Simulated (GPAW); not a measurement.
Entries from a set of simulations; values are calculated unless marked as measured.

```xyz
3
Lattice="3.640 0.000 0.000 -1.820 3.152 0.000 0.000 0.000 6.056" Properties=species:S:1:pos:R:3 pbc="T T T" subject="A GW chain in GPAW: HfS2 (P-3m1)" method="DFT, PBE, plane waves, PAW (and 1 further level or step)" program="GPAW 26.7.0" settings_of_one_run="cutoff 450 eV, GPAW PAW setups 1.2.1 data release, 6×6×4 k-mesh, nbands 167" cost="4 runs, 5.1 min in all on 4 MPI ranks of Arm Neoverse V1, shared host (the runs of this entry)" notes="The cell and positions are those that the Materials Project relaxed with its own functionals (PBE, PBE+U or r2SCAN), kept fixed. Limits: no spin-orbit coupling. Only 3 of the mesh’s irreducible points were corrected, so a valley elsewhere could overtake. Bands and cutoff are finite, so the gap is not at the basis limit. The miss can reach some tenths of an eV and take either sign; the mesh is an error of its own." pbe_gap="1.19 eV, indirect" g0w0_gap_on_the_mesh="2.18 eV" g0w0_gap_over_the_zone_rigid_shift="2.14 eV" gw_settings="6×6×4 mesh, 157 bands, screening to 100 eV, Godby-Needs plasmon pole" known_limits="not at the basis limit; no spin-orbit coupling"
Hf    0.000    0.000    0.000
S     1.820    1.051    4.626
S     0.000    2.101    1.429
```

[Paths, hosts, dates, memory and timing lines, banners, echoed tables and standing remarks are left out of the program output.]

[Logs are printed without paths, hosts, clocks, repeated set-up lines and the standing remarks that a program may print on its own settings, such as how far it seeks lower states.]

[Runs of the session that timed out or met a known fault of the program may be left out.]

[Hosts, paths, dates, database ids (printed as entryN), source tags and the programs' standing remarks are cut or masked in the printed files.]
